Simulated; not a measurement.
# AlN (P6_3mc): Br_N, q = −1, part 2 of 2

One charge state (−1) of a substitutional impurity in AlN (P6_3mc), run in a cell of 72 host atoms with 1 N taken out and 1 Br put in.

Plane-wave PAW DFT, r2SCAN; relaxation and single points of a defect supercell at fixed charge in a uniform background.

So far: The starting structure; Geometry, r2SCAN.

## (3) Single point on the relaxed structure

Level of this step: plane-wave PAW DFT, r2SCAN; single point of a charged defect supercell on the structure relaxed with r2SCAN; PAW set soft_1.

The relaxed structure is kept and the sampling changed to a 2×2×2 shifted mesh. This run also reports how far each state near the gap is spread, and the spin density at the nuclei.

The sampling is now a 2×2×2 shifted mesh.

qm1_M1.point/input.yaml reads:

```yaml
crystal:
  checkpoint: "../qm1_M1.relax.run"
  host: checkpoint
total_charge: -1
basis:
  ecutwfc: 500
  xc_grid: 2
hamiltonian:
  xc: r2scan
  pseudopotentials: { kind: paw, paw: { folder: soft_1 } }
kpoints:
  mp_grid: { grid: [2, 2, 2], shift: [0.5, 0.5, 0.5] }
magnetization:
  spin_polarized: true
  initial_magnetization: 1
  spin_locking: { lock_magnetization: hard }
scf:
  occupations: { method: fermi_dirac, width: 0.01 }
  max_iter: 80
output:
  forces: true
  eigenvalues: true
  charged_corrections:
    epsilon: [4.49, 4.49, 4.72]
    static_epsilon: [8.15, 8.15, 9.65]
    defect_position: [0.555556, 0.444444, 0.440398]
  eigenstates: { localisation: true }
  populations: true
  efg: {}
checkpoint:
  read: "../qm1_M1.relax.run"
  write: "../qm1_M1.point.run"
  compress: false
  write_wavefunctions: false
  write_every: 100000
```

The run is started by

```sh
dft run input.yaml --threads 4 --pin off --max-ram 7536MiB --backend cpu --events-out ev --progress --plain --runs-dir out
```

Numbers of over 12 decimals in the logs are rounded to 6 here.

Output:

```text
[...]
crystal.checkpoint: the structure is that of <dir>, a `relax` run, at its step 15: its result, under r2scan at a charge of -1 e; 72 atoms read, 0 with a starting moment; crystal.structure_sha256 for this input is
[...]
Crystal: 72 atoms, lattice volume = 748.907 Å³
Basis set: ecut = 500 eV, 18913 PW (Γ), exchange–correlation on 144×144×150 points (8 copies of the dense FFT grid, shifted against one another)
Bands: 218, of which v1, the nominal top of the filled ones, is band 146 counted from 1 (145 counted from 0)
Symmetry: 1 space group operations
[...]
k-points: 4 of 8 (time reversal used)
[...]
Stability of the state it starts from, as read at its close in the collinear treatment: not read, because the mixer in use, unlike msr1, does not test its closes by its own steps (another_mixer); its run was given moments
Starting moments: Σ|m| = 1 μB on 72 of 72 sites; this step starts from the density that it was given
[...]
SCF iter  11: F=-35811.760754 eV  HF=-35811.760754 eV  |F-HF|=2.55e-10  |Δ(HF+E_count)|=  4.58e-10  Δρ=3.56e-7 (↑3.54e-7 ↓3.56e-7)  dr2=2.45e-9  dr2_τ=2.19e-11  dr2_m=6.18e-11  M=1.000 μB ∫|m|=1.450 μB  ethr=3.04e-12  ⟨swp⟩=3.1  Hψ=3968  notcnv=0
SCF 1 converged in 11 iterations: F = -35811.760754 eV  dr2 = 2.45e-9
[...]
this state was not tested for a lower state beside it, because the mixer in use, unlike msr1, does not test its closes by its own steps (another_mixer; see scf.mixing.algorithm and scf.lower_state_search)
SCF converged after 11 iterations
Magnetization: 1.0000 μB (146.0000 up, 145.0000 down)
Absolute magnetization: 1.4586 μB (∫|ρ↑−ρ↓|, with the PAW one-centre terms)
[...]
Per-site moments (μB) at R_I (Å): [(-0.000108076, 0.778159), (-6.385868081019527e-5, 0.782284), (-0.00245192, 0.782192), [... 69 left out ...]
Free energy (F): -35811.760754 eV
[...]
Internal energy: -35811.760754 eV  (E = F + TS)
E sigma→0 (E₀):  -35811.760754 eV
Fermi energy:    11.674970 (↑ 11.675626, ↓ 11.231515) eV
[...]
--- Forces (eV/Å), atoms counted from 1 ---
  atom   1  Al     0.02708611    -0.03496470    -0.06638254
  atom   2  Al    -0.03691088     0.02942728    -0.01009837
  atom   3  N      0.03540355    -0.01976361     0.08363102
  [... 7 atoms left out ...]
  atom  11  N      0.03506166    -0.03440109     0.02124187
  [... 14 atoms left out ...]
  atom  26  Al     0.07454880     0.01721872     0.00278347
  atom  27  N      0.01639163    -0.04022941     0.00881288
  [... 5 atoms left out ...]
  atom  33  Al     0.02573488    -0.02107457    -0.00127441
  atom  34  Al    -0.08332161     0.02943868    -0.02561869
  atom  35  Br     0.01198435    -0.04760570    -0.08454452
  [... 1 atom left out ...]
  atom  37  Al     0.03762442    -0.00952462     0.02643785
  [... 20 atoms left out ...]
  atom  58  Al     0.05672150    -0.06959672     0.01611851
  atom  59  N      0.06464347    -0.00926264     0.00267146
  [... 13 atoms left out ...]
  max |Σ_I F_I| component: 3.42e-2 eV/Å
--- PAW observables at the nuclei: V_zz in 10²¹ V/m², potentials from the cell's mean, atoms counted from 1 ---
  [... 4 lines on atoms farther from the defect left out ...]
  atom   3  N  V_zz =    +0.874674   η = 0.1745   by run symmetry: allowed
            electrostatic potential = -516.802029 V   contact ρ = 1411.164149 e/Å³   contact ρ_s (e/Å³): all electrons -0.008915, valence -0.012516
  [... 14 lines on atoms farther from the defect left out ...]
  atom  11  N  V_zz =    +0.847221   η = 0.3227   by run symmetry: allowed
[...]
atom  26  Al V_zz =    +2.691373   η = 0.8152   by run symmetry: allowed
[...]
atom  27  N  V_zz =    +0.798186   η = 0.2896   by run symmetry: allowed
[...]
atom  33  Al V_zz =    +0.158177   η = 0.4968   by run symmetry: allowed
[...]
atom  34  Al V_zz =    +2.849757   η = 0.6138   by run symmetry: allowed
[...]
atom  35  Br V_zz =    -5.700703   η = 0.7842   by run symmetry: allowed
[...]
atom  37  Al V_zz =    +1.216083   η = 0.2641   by run symmetry: allowed
[...]
atom  58  Al V_zz =    +2.773022   η = 0.4250   by run symmetry: allowed
[...]
atom  59  N  V_zz =    +0.697189   η = 0.6382   by run symmetry: allowed
[...]
F Makov-Payne    = n/a  (the rows are of the electrons' constant alone; dft place-levels tells what screens the charge)
[...]
--- Band table (eV; the first three rows and the last of 8) ---
[...]
[... further k-points left out ...]
--- Löwdin populations: 72 sites ---
  site symbol       q [e]    m [muB]
     0     Al      1.8849    -0.0002
     1     Al      1.8889    -0.0000
     2      N      6.0534    -0.0031
  [... 7 atoms left out ...]
    10      N      6.0513    -0.0018
  [... 14 atoms left out ...]
    25     Al      2.2041     0.1530
    26      N      6.0626     0.0174
  [... 5 atoms left out ...]
    32     Al      2.0237    -0.0030
    33     Al      2.1966     0.1405
    34     Br      6.7694     0.0422
  [... 1 atom left out ...]
    36     Al      2.1068    -0.0192
  [... 20 atoms left out ...]
    57     Al      2.2076     0.2436
    58      N      6.0569     0.0186
  [... 13 atoms left out ...]
  spilling = 0.009373 (of n_electrons = 291.000000)
```

Run time: 3.4 min. Hardware: 4 threads of Arm Neoverse V2, shared host; peak memory 4.6 GiB; 13 min of CPU time.

The column dr2 measures how far the density is from self-consistency, as an energy; F and HF (Harris–Foulkes) agree once it is small.

Under r2SCAN at a 2×2×2 shifted mesh the largest force component on this structure is 0.08 eV/Å.

From eigenstates.tsv, first k-point; energies on the run's zero. The participation number counts the atoms that a state is spread over, of 72; bands count from 0.

```tsv
spin	band	energy (eV)	occupation	participation	largest share on	share
down	139	6.745	1.00	33.0	N39	0.09
down	140	6.778	1.00	38.4	N51	0.06
down	141	6.957	1.00	13.7	N28	0.23
down	142	7.077	1.00	10.4	N36	0.27
down	143	7.095	1.00	15.4	N60	0.21
down	144	10.272	1.00	11.5	Al37	0.16
down	145	12.194	0.00	17.0	Al58	0.14
down	146	12.548	0.00	17.5	Al26	0.12
down	147	13.129	0.00	60.8	Al53	0.04
down	148	13.206	0.00	64.3	Al1	0.03
down	149	13.309	0.00	66.3	N48	0.02
up	140	6.769	1.00	37.7	N51	0.06
up	141	6.937	1.00	13.3	N28	0.23
up	142	7.051	1.00	10.2	N36	0.28
up	143	7.085	1.00	13.0	N60	0.24
up	144	9.990	1.00	12.3	Br35	0.13
up	145	11.180	1.00	13.6	Al58	0.14
up	146	12.178	0.00	16.7	Al26	0.13
up	147	13.052	0.00	61.3	Al53	0.04
up	148	13.178	0.00	64.5	Al1	0.03
up	149	13.283	0.00	65.4	N27	0.02
up	150	13.405	0.00	61.6	Al49	0.03
```

Under r2SCAN at the first k-point of a 2×2×2 shifted mesh, the highest filled state is spin up, spread over 14 of 72 atoms, and the lowest empty one, 1.00 eV above it, is spin up, spread over 17 of 72 atoms.

Valence electrons by atom (Löwdin), nearest atoms first, with the excess over far atoms of the same element, which can also hold differences between inequivalent host sites (the log counts sites from 0):

```tsv
atom	distance from the centre (Å)	electrons	excess
Br35	0.70	6.769	-
Al58	1.97	2.208	0.340
Al34	2.00	2.197	0.329
Al26	2.02	2.204	0.337
Al37	2.79	2.107	0.240
Al33	2.91	2.024	0.157
N11	3.05	6.051	-0.030
N3	3.05	6.053	-0.028
```

The atoms' spheres hold 0.29 of the 1 μB, none over 0.04 μB.

Contact couplings A = (2/3) μ0 ge μB gN μN ρs / (2S h), for each element's most abundant magnetic isotope:

```tsv
atom	isotope	distance from the centre (Å)	contact spin density (e/Å³)	A (MHz)
Al26	27Al	2.02	1.30	223.7
Al34	27Al	2.00	0.903	156.0
Al58	27Al	1.97	0.566	97.7
Al37	27Al	2.79	-0.332	-57.3
Br35	79Br	0.70	0.182	30.3
Al53	27Al	6.21	0.138	23.8
Al13	27Al	4.45	0.106	18.3
Al61	27Al	4.45	0.100	17.4
N64	14N	3.36	0.317	15.2
N43	14N	3.13	0.314	15.0
```

From the caveats of place-levels on the r2SCAN run of this state at a 2×2×2 shifted mesh, each cut to its opening words:

- charge −1 (1 μB): it parts from the run at its places by a charge that spreads by about 1.6 Å along one vector (1.4 Å or more is wide), by its potential at epsilon [4.49, 4.49, [...]
- charge −1 (1 μB): its displacements don't fall off away from the defect: farther atoms stand 0.069 Å off the host's places
- charge −1 (1 μB): flagged: stability check not made

## (4) What came out

```
charge                                                                 : −1
total moment                                                           : 1.00 μB, locked in the input
energy gained in the first finished relaxation of this state as set up : 12.06 eV, from the randomly displaced start
largest displacement from the ideal sites                              : 1.01 Å
neighbours of Br35                                                     : Al 2.21, Al 2.36, Al 2.38, Al 2.41, N 2.77, N 2.77, N 2.78 Å
move of Br35 off its site                                              : 0.70 Å
highest filled state at the first k-point                              : spin up, spread over 14 of 72 atoms
lowest empty state at the first k-point                                : 1.00 eV above it, spin up, spread over 17 of 72 atoms
largest contact hyperfine coupling                                     : 224 MHz (27Al, Al26)
```

In words: At charge −1 the cell relaxes by 12.06 eV from its start (a figure that depends in part on that start) in its first finished relaxation; after the last one (r2SCAN) atoms stand up to 1.01 Å from the ideal sites; at the first k-point the highest filled state is spread over 14 of 72 atoms and the lowest empty one lies 1.00 eV above it. place-levels (r2SCAN) holds charge −1 at 1 μB, and puts (0/−1) at 5.25 eV above the valence top, with a gap of 4.88 eV. The energy fell by 12.058 eV from the randomly displaced start; against the sites as typed, Al33 ends farthest off, by 1.01 Å, once the mean shift is taken out. Br35 ends 0.70 Å from where it was put, so the defect's name tells the start alone. Against a neutral run at the same places, place-levels reads the difference in charge as wide (1.64 Å where it is widest against the cell, wide from 1.40 Å); the carrier so read can be that of either run. Limits: r2SCAN makes the gap too small and tends to spread out bound carriers.

[Logs are printed without paths, hosts, clocks, repeated set-up lines and the standing remarks that a program may print on its own settings, such as how far it seeks lower states.]

[Hosts, paths, dates, database ids (printed as entryN), source tags and the programs' standing remarks are cut or masked in the printed files.]

[A defect's name tells the site on which it was built; relaxed atoms can leave that site.]

[For some hosts the program warned that the k-mesh of the response run may be too coarse for force constants and the static dielectric constant; such warnings are not shown here.]
